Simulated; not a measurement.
# Ca2Pb: band edges against volume, part 2 of 3

Aim: follow the gap, extrema and masses of Ca2Pb with volume. The cell was relaxed beforehand at this level; its volume lies 2.9 % under that of the starting entry.

DFT PBEsol, scalar-relativistic, plane waves, PAW.

So far, gap on the ground-state mesh (eV): step 2 (tight relaxation) 0.621; step 3 (another volume, V/V0 1.06) 0.640.

**5. Effective masses, V/V0 1.06**

The curvature is taken from levels at small steps around each extremum, in 13 directions and at two step lengths.

Contents of input.yaml:

```yaml
crystal:
  lattice:
    - [0.0, 3.8377457088, 3.8377457088]
    - [3.8377457088, 0.0, 3.8377457088]
    - [3.8377457088, 3.8377457088, 0.0]
  atoms:
    - { symbol: Ca, position: [0.75, 0.75, 0.75] }
    - { symbol: Ca, position: [0.25, 0.25, 0.25] }
    - { symbol: Pb, position: [0.0, 0.0, 0.0] }
kpoints:
  mp_grid: { grid: [6, 6, 6] }
hamiltonian:
  xc: pbesol
scf:
  occupations: { method: gaussian, width: 0.01 }
  n_extra_bands: 9
output:
  eigenvalues: true
  eigenstates:
    kpoints:
      - [0.0, -0.5, -0.5]
      - [0.0, -0.49511363, -0.49511363]
      - [0.00488637, -0.5, -0.49511363]
      - [0.00488637, -0.49511363, -0.5]
      - [0.003455185, -0.496544815, -0.49308963]
      - [-0.003455185, -0.496544815, -0.5]
      - [0.003455185, -0.49308963, -0.496544815]
      - [-0.003455185, -0.5, -0.496544815]
      [... 151 more points cut here ...]
checkpoint:
  read: start.run
  write: ck
  compress: false
  write_wavefunctions: false
  write_every: 100000
```

Launch:

```bash
> dft run input.yaml --threads 4 --pin off --max-ram 8192MiB --backend cpu --events-out ev --progress --plain --runs-dir out
```

Numbers of over 12 decimals in the logs are rounded to 6 here.

Output:

```text
[...]
Crystal: 3 atoms, lattice volume = 113.047 Å³
Basis set: ecut = 420 eV, 2229 PW (Γ)
Bands: 26, of which v1, the nominal top of the filled ones, is band 17 counted from 1 (16 counted from 0)
Symmetry: 48 space group operations
[...]
k-points: 16 of 216
[...]
SCF iter   2: F=-15344.001816 eV  HF=-15344.001816 eV  |F-HF|=3.95e-10  |Δ(HF+E_count)|=   1.09e-7  Δρ=1.94e-6  dr2=2.26e-9  ethr=3.53e-11  ⟨swp⟩=5.0  Hψ=1398  notcnv=0
SCF 1 converged in 2 iterations: F = -15344.001816 eV  dr2 = 2.26e-9
[...]
SCF converged after 2 iterations
Free energy (F): -15344.001816 eV
[...]
Internal energy: -15344.001816 eV  (E = F + TS)
E sigma→0 (E₀):  -15344.001816 eV
Fermi energy:    5.872500 eV
[...]
--- Band table (eV; the first three rows and the last of 16) ---
  k-point 0: bands = [... 13 lower, -2.1526, 5.3681, 5.3681, 5.3681, 6.3554, 7.4203, 7.4203, 9.9568, ... 5 higher]
  k-point 1: bands = [... 13 lower, -2.0585, 4.5929, 5.4166, 5.4166, 7.3531, 7.4647, 7.4647, 9.2403, ... 5 higher]
  k-point 2: bands = [... 13 lower, -1.8560, 3.8519, 5.5090, 5.5090, 7.6363, 7.6363, 7.7849, 8.6086, ... 5 higher]
  k-point 15: bands = [... 13 lower, -1.6162, 3.8914, 4.7345, 5.2009, 6.6769, 7.6581, 7.9154, 8.6877, ... 5 higher]
```

Run time: 4.8 s. Hardware: 4 threads of Arm Neoverse V1, shared host; peak memory 0.48 GiB.

Numbers from this step:

```yaml
gap: 0.6405 eV
least_direct_gap_at_the_extrema: 0.7311 eV
```

Principal masses from central differences at 0.008 and 0.03 1/Å; none where several bands meet, where no mass tensor could be fitted or where the gap at the point is too small for a parabola. Band extrema:

```csv
band,point,k1,k2,k3,valleys in the zone,degeneracy,E - E_VBM (eV),direct gap there (eV),m1 (m_e),m2 (m_e),m3 (m_e),DOS mass of one valley (m_e),conductivity mass (m_e),non-parabolicity (1/eV)
conduction,X,0,-0.5,-0.5,3,1,0.6405,0.7311,0.326,0.326,0.541,0.386,0.376,-
conduction,Γ,0,0,0,1,1,0.8032,0.9873,0.108,0.108,0.108,0.108,0.108,0.83
valence,L,0,0,-0.5,4,2,0,2.019,-,-,-,-,-,-
```

Cartesian directions of the cell. Directional masses, by row:

```csv
band,point,branch from the edge,offset from the edge (eV),m along 100 (m_e),m along 010 (m_e),m along 001 (m_e),m along 110 (m_e),m along 101 (m_e),m along 011 (m_e),m along 111 (m_e)
conduction,X,1,0,0.541,0.326,0.326,0.407,0.407,0.326,0.376
conduction,Γ,1,0,0.108,0.108,0.108,0.108,0.108,0.108,0.108
valence,L,1,0,32.7,32.7,32.7,3.79,12.3,12.3,6.37
valence,L,2,0,0.32,0.32,0.32,0.66,0.225,0.225,0.256
```

Band alignment, in eV, zero at the valence-band maximum:

```csv
,energy (eV)
conduction X,0.64
conduction Γ,0.80
valence L,0.00
valence L,0.00
```

At V/V0 = 1.06 the gap is 0.64 eV, from L to X.

**6. Another volume, V/V0 1.03**

The next volume of the series.

The cell differs from the one that the last finished run ended in (a 5.427 → 5.376 Å, b 5.427 → 5.376 Å, c 5.427 → 5.376 Å).

Contents of input.yaml:

```yaml
crystal:
  lattice:
    - [0.0, 3.8011935287, 3.8011935287]
    - [3.8011935287, 0.0, 3.8011935287]
    - [3.8011935287, 3.8011935287, 0.0]
  atoms:
    - { symbol: Ca, position: [0.75, 0.75, 0.75] }
    - { symbol: Ca, position: [0.25, 0.25, 0.25] }
    - { symbol: Pb, position: [0.0, 0.0, 0.0] }
kpoints:
  mp_grid: { grid: [6, 6, 6] }
hamiltonian:
  xc: pbesol
scf:
  occupations: { method: gaussian, width: 0.02 }
output:
  forces: true
  stress: true
  eigenvalues: true
```

Output:

```text
[...]
Crystal: 3 atoms, lattice volume = 109.847 Å³
Basis set: ecut = 420 eV, 2109 PW (Γ), exchange–correlation on 72×72×72 points (8 copies of the dense FFT grid, shifted against one another)
Bands: 21, of which v1, the nominal top of the filled ones, is band 17 counted from 1 (16 counted from 0)
Symmetry: 48 space group operations
[...]
k-points: 16 of 216
[...]
P = ⅓ Tr σ = -0.8501 GPa (-8.501 kbar)
--- Band table (eV; the first three rows and the last of 16) ---
  k-point 0: bands = [... 13 lower, -1.9694, 5.5813, 5.5813, 5.5813, 6.6946, 7.6714, 7.6714, 10.3133]
  k-point 1: bands = [... 13 lower, -1.8698, 4.8185, 5.6348, 5.6348, 7.6948, 7.7182, 7.7182, 9.5732]
  k-point 2: bands = [... 13 lower, -1.6547, 4.0674, 5.7380, 5.7380, 7.8984, 7.8984, 8.1371, 8.8971]
  k-point 15: bands = [... 13 lower, -1.4001, 4.1088, 4.9716, 5.4422, 6.9103, 7.9400, 8.1813, 8.9779]
[key lines of the parts left out:]
SCF converged after 6 iterations
Free energy (F): -15344.026300 eV
Fermi energy:    6.102861 eV
```

Wall time 0.85 s (4 threads); peak memory 0.38 GiB.

The run ends at a pressure of -0.85 GPa.

**7. Bands over the whole zone, V/V0 1.03**

input.yaml, the sections that differ from step 6:

```yaml
kpoints:
  mp_grid: { grid: [6, 6, 6] }
  band_path:
    path:
      - [[0.0, 0.0, 0.0], [0.5, 0.0, 0.5], [0.625, 0.25, 0.625]]
      - [[0.375, 0.375, 0.75], [0.0, 0.0, 0.0], [0.5, 0.5, 0.5], [0.5, 0.25, 0.75], [0.5, 0.0, 0.5]]
    npoints: 8
scf:
  occupations: { method: gaussian, width: 0.01 }
  n_extra_bands: 9
output:
  eigenvalues: true
  boltztrap: { nscf_kmesh: [10, 10, 10] }
checkpoint:
  read: start.run
  write: ck
  compress: false
  write_wavefunctions: false
  write_every: 100000
# crystal, hamiltonian: as in step 6
```

Output:

```text
[...]
Crystal: 3 atoms, lattice volume = 109.847 Å³
Basis set: ecut = 420 eV, 2109 PW (Γ)
Bands: 26, of which v1, the nominal top of the filled ones, is band 17 counted from 1 (16 counted from 0)
Symmetry: 48 space group operations
[...]
k-points: 16 of 216
[...]
--- Band table (eV; the first three rows and the last of 16) ---
  k-point 0: bands = [... 13 lower, -1.9694, 5.5813, 5.5813, 5.5813, 6.6946, 7.6714, 7.6714, 10.3133, ... 5 higher]
  k-point 1: bands = [... 13 lower, -1.8698, 4.8185, 5.6348, 5.6348, 7.6948, 7.7182, 7.7182, 9.5732, ... 5 higher]
  k-point 2: bands = [... 13 lower, -1.6548, 4.0674, 5.7379, 5.7379, 7.8984, 7.8984, 8.1371, 8.8971, ... 5 higher]
  k-point 15: bands = [... 13 lower, -1.4002, 4.1087, 4.9716, 5.4422, 6.9103, 7.9400, 8.1813, 8.9779, ... 5 higher]
[key lines of the parts left out:]
SCF converged after 2 iterations
Free energy (F): -15344.026299 eV
Fermi energy:    6.102625 eV
```

Wall time 2.7 s (4 threads); peak memory 0.37 GiB.

**8. Effective masses, V/V0 1.03**

input.yaml, the sections that differ from step 7:

```yaml
kpoints:
  mp_grid: { grid: [6, 6, 6] }
output:
  eigenvalues: true
  eigenstates:
    kpoints:
      - [0.0, -0.5, -0.5]
      - [0.0, -0.49516017, -0.49516017]
      - [0.00483983, -0.5, -0.49516017]
      - [0.00483983, -0.49516017, -0.5]
      - [0.003422277, -0.496577723, -0.493155447]
      - [-0.003422277, -0.496577723, -0.5]
      - [0.003422277, -0.493155447, -0.496577723]
      - [-0.003422277, -0.5, -0.496577723]
      [... 151 more points cut here ...]
# crystal, hamiltonian, scf, checkpoint: as in step 7
```

Output:

```text
[...]
Crystal: 3 atoms, lattice volume = 109.847 Å³
Basis set: ecut = 420 eV, 2109 PW (Γ)
Bands: 26, of which v1, the nominal top of the filled ones, is band 17 counted from 1 (16 counted from 0)
Symmetry: 48 space group operations
[...]
k-points: 16 of 216
[...]
--- Band table (eV; the first three rows and the last of 16) ---
  k-point 0: bands = [... 13 lower, -1.9694, 5.5813, 5.5813, 5.5813, 6.6946, 7.6714, 7.6714, 10.3133, ... 5 higher]
  k-point 1: bands = [... 13 lower, -1.8698, 4.8185, 5.6348, 5.6348, 7.6948, 7.7182, 7.7182, 9.5732, ... 5 higher]
  k-point 2: bands = [... 13 lower, -1.6548, 4.0674, 5.7379, 5.7379, 7.8984, 7.8984, 8.1371, 8.8971, ... 5 higher]
  k-point 15: bands = [... 13 lower, -1.4002, 4.1087, 4.9716, 5.4422, 6.9103, 7.9400, 8.1813, 8.9779, ... 5 higher]
[key lines of the parts left out:]
SCF converged after 2 iterations
Free energy (F): -15344.026299 eV
Fermi energy:    6.102625 eV
```

Run time: 4.7 s. Hardware: 4 threads; peak memory 0.47 GiB.

At V/V0 = 1.03 the gap is 0.63 eV, from L to X, against 0.64 eV (L to X) at 1.06.

**9. Another volume, V/V0 0.97**

The next volume of the series.

The cell differs from the one that the last finished run ended in (a 5.376 → 5.269 Å, b 5.376 → 5.269 Å, c 5.376 → 5.269 Å).

Contents of input.yaml:

```yaml
crystal:
  lattice:
    - [0.0, 3.7259024863, 3.7259024863]
    - [3.7259024863, 0.0, 3.7259024863]
    - [3.7259024863, 3.7259024863, 0.0]
  atoms:
    - { symbol: Ca, position: [0.75, 0.75, 0.75] }
    - { symbol: Ca, position: [0.25, 0.25, 0.25] }
    - { symbol: Pb, position: [0.0, 0.0, 0.0] }
kpoints:
  mp_grid: { grid: [6, 6, 6] }
hamiltonian:
  xc: pbesol
scf:
  occupations: { method: gaussian, width: 0.02 }
output:
  forces: true
  stress: true
  eigenvalues: true
```

Output:

```text
[...]
Crystal: 3 atoms, lattice volume = 103.449 Å³
Basis set: ecut = 420 eV, 2085 PW (Γ), exchange–correlation on 72×72×72 points (8 copies of the dense FFT grid, shifted against one another)
Bands: 21, of which v1, the nominal top of the filled ones, is band 17 counted from 1 (16 counted from 0)
Symmetry: 48 space group operations
[...]
k-points: 16 of 216
[...]
P = ⅓ Tr σ = 1.0054 GPa (10.054 kbar)
--- Band table (eV; the first three rows and the last of 16) ---
  k-point 0: bands = [... 13 lower, -1.5715, 6.0448, 6.0448, 6.0448, 7.4326, 8.2149, 8.2149, 11.0852]
  k-point 1: bands = [... 13 lower, -1.4596, 5.3074, 6.1096, 6.1096, 8.2673, 8.2673, 8.4411, 10.2920]
  k-point 2: bands = [... 13 lower, -1.2168, 4.5398, 6.2376, 6.2376, 8.4667, 8.4667, 8.9007, 9.5243]
  k-point 15: bands = [... 13 lower, -0.9293, 4.5861, 5.4929, 5.9735, 7.4179, 8.5516, 8.7556, 9.6070]
[key lines of the parts left out:]
SCF converged after 6 iterations
Free energy (F): -15344.025122 eV
Fermi energy:    6.606806 eV
```

It took 0.83 s on 4 threads; peak memory 0.38 GiB.

The run ends at a pressure of 1.01 GPa.

**10. Bands over the whole zone, V/V0 0.97**

input.yaml, the sections that differ from step 9:

```yaml
kpoints:
  mp_grid: { grid: [6, 6, 6] }
  band_path:
    path:
      - [[0.0, 0.0, 0.0], [0.5, 0.0, 0.5], [0.625, 0.25, 0.625]]
      - [[0.375, 0.375, 0.75], [0.0, 0.0, 0.0], [0.5, 0.5, 0.5], [0.5, 0.25, 0.75], [0.5, 0.0, 0.5]]
    npoints: 8
scf:
  occupations: { method: gaussian, width: 0.01 }
  n_extra_bands: 9
output:
  eigenvalues: true
  boltztrap: { nscf_kmesh: [10, 10, 10] }
checkpoint:
  read: start.run
  write: ck
  compress: false
  write_wavefunctions: false
  write_every: 100000
# crystal, hamiltonian: as in step 9
```

Output:

```text
[...]
Crystal: 3 atoms, lattice volume = 103.449 Å³
Basis set: ecut = 420 eV, 2085 PW (Γ)
Bands: 26, of which v1, the nominal top of the filled ones, is band 17 counted from 1 (16 counted from 0)
Symmetry: 48 space group operations
[...]
k-points: 16 of 216
[...]
--- Band table (eV; the first three rows and the last of 16) ---
  k-point 0: bands = [... 13 lower, -1.5715, 6.0448, 6.0448, 6.0448, 7.4326, 8.2149, 8.2149, 11.0852, ... 5 higher]
  k-point 1: bands = [... 13 lower, -1.4596, 5.3074, 6.1096, 6.1096, 8.2673, 8.2673, 8.4411, 10.2920, ... 5 higher]
  k-point 2: bands = [... 13 lower, -1.2168, 4.5398, 6.2376, 6.2376, 8.4667, 8.4667, 8.9006, 9.5243, ... 5 higher]
  k-point 15: bands = [... 13 lower, -0.9294, 4.5861, 5.4929, 5.9735, 7.4179, 8.5516, 8.7556, 9.6070, ... 5 higher]
[key lines of the parts left out:]
SCF converged after 2 iterations
Free energy (F): -15344.025122 eV
Fermi energy:    6.606459 eV
```

Elapsed: 2.6 s, on 4 threads; peak memory 0.37 GiB; 9.4 s of CPU time.

The electronic bands at the labelled points (eV, zero at the Fermi level of the run; v1 is the highest filled band, c1 the lowest empty one):

```csv
point,v3,v2,v1,c1,c2,c3,c4
Γ,-0.56,-0.56,-0.56,0.83,1.61,1.61,4.48
halfway,-1.84,-0.45,-0.45,1.22,1.80,2.41,3.20
X,-2.37,-0.34,-0.34,0.30,1.33,2.03,3.27
halfway,-2.27,-0.73,-0.34,0.47,1.59,2.07,3.15
U,-1.98,-1.32,-0.32,0.73,2.04,2.21,2.83
jump to K,-1.98,-1.32,-0.32,0.73,2.04,2.21,2.83
halfway,-1.83,-0.72,-0.37,1.63,1.82,2.95,3.15
Γ,-0.56,-0.56,-0.56,0.83,1.61,1.61,4.48
halfway,-1.73,-0.43,-0.43,1.74,1.74,2.33,3.29
L,-2.36,-0.31,-0.31,2.05,2.06,2.06,2.52
halfway,-2.07,-1.09,-0.37,1.24,2.15,2.49,2.71
W,-1.62,-1.62,-0.69,0.96,2.16,2.16,2.89
halfway,-2.17,-0.85,-0.56,0.66,1.76,2.11,3.10
X,-2.37,-0.34,-0.34,0.30,1.33,2.03,3.27
```

On this path the gap is indirect, 0.61 eV, with the valence top between K and Γ and the conduction bottom at X. The least direct gap is 0.65 eV.

**11. Curvature at the band edges, V/V0 0.97**

input.yaml, the sections that differ from step 10:

```yaml
kpoints:
  mp_grid: { grid: [6, 6, 6] }
output:
  eigenvalues: true
  eigenstates:
    kpoints:
      - [0.0, -0.5, -0.5]
      - [0.0, -0.495256034, -0.495256034]
      - [0.004743966, -0.5, -0.495256034]
      - [0.004743966, -0.495256034, -0.5]
      - [0.003354491, -0.496645509, -0.493291018]
      - [-0.003354491, -0.496645509, -0.5]
      - [0.003354491, -0.493291018, -0.496645509]
      - [-0.003354491, -0.5, -0.496645509]
      [... 204 more points cut here ...]
# crystal, hamiltonian, scf, checkpoint: as in step 10
```

Output:

```text
[...]
Crystal: 3 atoms, lattice volume = 103.449 Å³
Basis set: ecut = 420 eV, 2085 PW (Γ)
Bands: 26, of which v1, the nominal top of the filled ones, is band 17 counted from 1 (16 counted from 0)
Symmetry: 48 space group operations
[...]
k-points: 16 of 216
[...]
--- Band table (eV; the first three rows and the last of 16) ---
  k-point 0: bands = [... 13 lower, -1.5715, 6.0448, 6.0448, 6.0448, 7.4326, 8.2149, 8.2149, 11.0852, ... 5 higher]
  k-point 1: bands = [... 13 lower, -1.4596, 5.3074, 6.1096, 6.1096, 8.2673, 8.2673, 8.4411, 10.2920, ... 5 higher]
  k-point 2: bands = [... 13 lower, -1.2168, 4.5398, 6.2376, 6.2376, 8.4667, 8.4667, 8.9006, 9.5243, ... 5 higher]
  k-point 15: bands = [... 13 lower, -0.9294, 4.5861, 5.4929, 5.9735, 7.4179, 8.5516, 8.7556, 9.6070, ... 5 higher]
[key lines of the parts left out:]
SCF converged after 2 iterations
Free energy (F): -15344.025122 eV
Fermi energy:    6.606459 eV
```

Wall time 5.9 s (4 threads); peak memory 0.52 GiB; 22 s of CPU time.

Principal masses from central differences at 0.008 and 0.03 1/Å; none where several bands meet, where no mass tensor could be fitted or where the gap at the point is too small for a parabola. Band extrema:

```csv
band,point,k1,k2,k3,valleys in the zone,degeneracy,E - E_VBM (eV),direct gap there (eV),m1 (m_e),m2 (m_e),m3 (m_e),DOS mass of one valley (m_e),conductivity mass (m_e),non-parabolicity (1/eV)
conduction,X,0,-0.5,-0.5,3,1,0.6048,0.6469,0.307,0.307,0.518,0.366,0.355,-
conduction,Γ,0,0,0,1,1,1.127,1.388,0.133,0.133,0.133,0.133,0.133,-
valence,Γ-K 0.81,0,0.304,-0.304,12,1,0,1.408,0.51,5.22,56.8,5.33,1.38,-
valence,L,0,0,-0.5,4,2,-0.0053,2.361,-,-,-,-,-,-
```

At V/V0 = 0.97 the gap is 0.60 eV, from Γ–K at 0.81 to X, against 0.63 eV (L to X) at 1.03.

**12. Another volume, V/V0 0.94**

The next volume of the series.

The cell differs from the one that the last finished run ended in (a 5.269 → 5.214 Å, b 5.269 → 5.214 Å, c 5.269 → 5.214 Å).

Contents of input.yaml:

```yaml
crystal:
  lattice:
    - [0.0, 3.6870881794, 3.6870881794]
    - [3.6870881794, 0.0, 3.6870881794]
    - [3.6870881794, 3.6870881794, 0.0]
  atoms:
    - { symbol: Ca, position: [0.75, 0.75, 0.75] }
    - { symbol: Ca, position: [0.25, 0.25, 0.25] }
    - { symbol: Pb, position: [0.0, 0.0, 0.0] }
kpoints:
  mp_grid: { grid: [6, 6, 6] }
hamiltonian:
  xc: pbesol
scf:
  occupations: { method: gaussian, width: 0.02 }
output:
  forces: true
  stress: true
  eigenvalues: true
```

Output:

```text
[...]
Crystal: 3 atoms, lattice volume = 100.249 Å³
Basis set: ecut = 420 eV, 1917 PW (Γ), exchange–correlation on 72×72×72 points (8 copies of the dense FFT grid, shifted against one another)
Bands: 21, of which v1, the nominal top of the filled ones, is band 17 counted from 1 (16 counted from 0)
Symmetry: 48 space group operations
[...]
k-points: 16 of 216
[...]
P = ⅓ Tr σ = 2.1744 GPa (21.744 kbar)
--- Band table (eV; the first three rows and the last of 16) ---
  k-point 0: bands = [... 13 lower, -1.3545, 6.2974, 6.2974, 6.2974, 7.8347, 8.5098, 8.5098, 11.5027]
  k-point 1: bands = [... 13 lower, -1.2356, 5.5732, 6.3687, 6.3687, 8.5655, 8.5655, 8.8492, 10.6804]
  k-point 2: bands = [... 13 lower, -0.9774, 4.7994, 6.5110, 6.5110, 8.7757, 8.7757, 9.3145, 9.8672]
  k-point 15: bands = [... 13 lower, -0.6718, 4.8490, 5.7803, 6.2668, 7.6948, 8.8843, 9.0663, 9.9488]
[key lines of the parts left out:]
SCF converged after 6 iterations
Free energy (F): -15343.993673 eV
Fermi energy:    6.888058 eV
```

Wall time 0.8 s (4 threads); peak memory 0.37 GiB.

The run ends at a pressure of 2.17 GPa.

**13. Bands over the whole zone, V/V0 0.94**

input.yaml, the sections that differ from step 12:

```yaml
kpoints:
  mp_grid: { grid: [6, 6, 6] }
  band_path:
    path:
      - [[0.0, 0.0, 0.0], [0.5, 0.0, 0.5], [0.625, 0.25, 0.625]]
      - [[0.375, 0.375, 0.75], [0.0, 0.0, 0.0], [0.5, 0.5, 0.5], [0.5, 0.25, 0.75], [0.5, 0.0, 0.5]]
    npoints: 8
scf:
  occupations: { method: gaussian, width: 0.01 }
  n_extra_bands: 9
output:
  eigenvalues: true
  boltztrap: { nscf_kmesh: [10, 10, 10] }
checkpoint:
  read: start.run
  write: ck
  compress: false
  write_wavefunctions: false
  write_every: 100000
# crystal, hamiltonian: as in step 12
```

Output:

```text
[...]
Crystal: 3 atoms, lattice volume = 100.249 Å³
Basis set: ecut = 420 eV, 1917 PW (Γ)
Bands: 26, of which v1, the nominal top of the filled ones, is band 17 counted from 1 (16 counted from 0)
Symmetry: 48 space group operations
[...]
k-points: 16 of 216
[...]
--- Band table (eV; the first three rows and the last of 16) ---
  k-point 0: bands = [... 13 lower, -1.3545, 6.2974, 6.2974, 6.2974, 7.8347, 8.5098, 8.5098, 11.5027, ... 5 higher]
  k-point 1: bands = [... 13 lower, -1.2357, 5.5732, 6.3687, 6.3687, 8.5655, 8.5655, 8.8492, 10.6804, ... 5 higher]
  k-point 2: bands = [... 13 lower, -0.9775, 4.7994, 6.5110, 6.5110, 8.7757, 8.7757, 9.3145, 9.8672, ... 5 higher]
  k-point 15: bands = [... 13 lower, -0.6718, 4.8490, 5.7802, 6.2668, 7.6948, 8.8843, 9.0664, 9.9488, ... 5 higher]
[key lines of the parts left out:]
SCF converged after 2 iterations
Free energy (F): -15343.993674 eV
Fermi energy:    6.887700 eV
```

It took 2.6 s on 4 threads; peak memory 0.36 GiB.

(Continued in part 3 of 3.)

[Launcher and loader lines and one remark on files are left out of these logs.]

[Logs are printed without paths, hosts, clocks, repeated set-up lines and the standing remarks that a program may print on its own settings, such as how far it seeks lower states.]

[Hosts, paths, dates, database ids (printed as entryN), source tags and the programs' standing remarks are cut or masked in the printed files.]
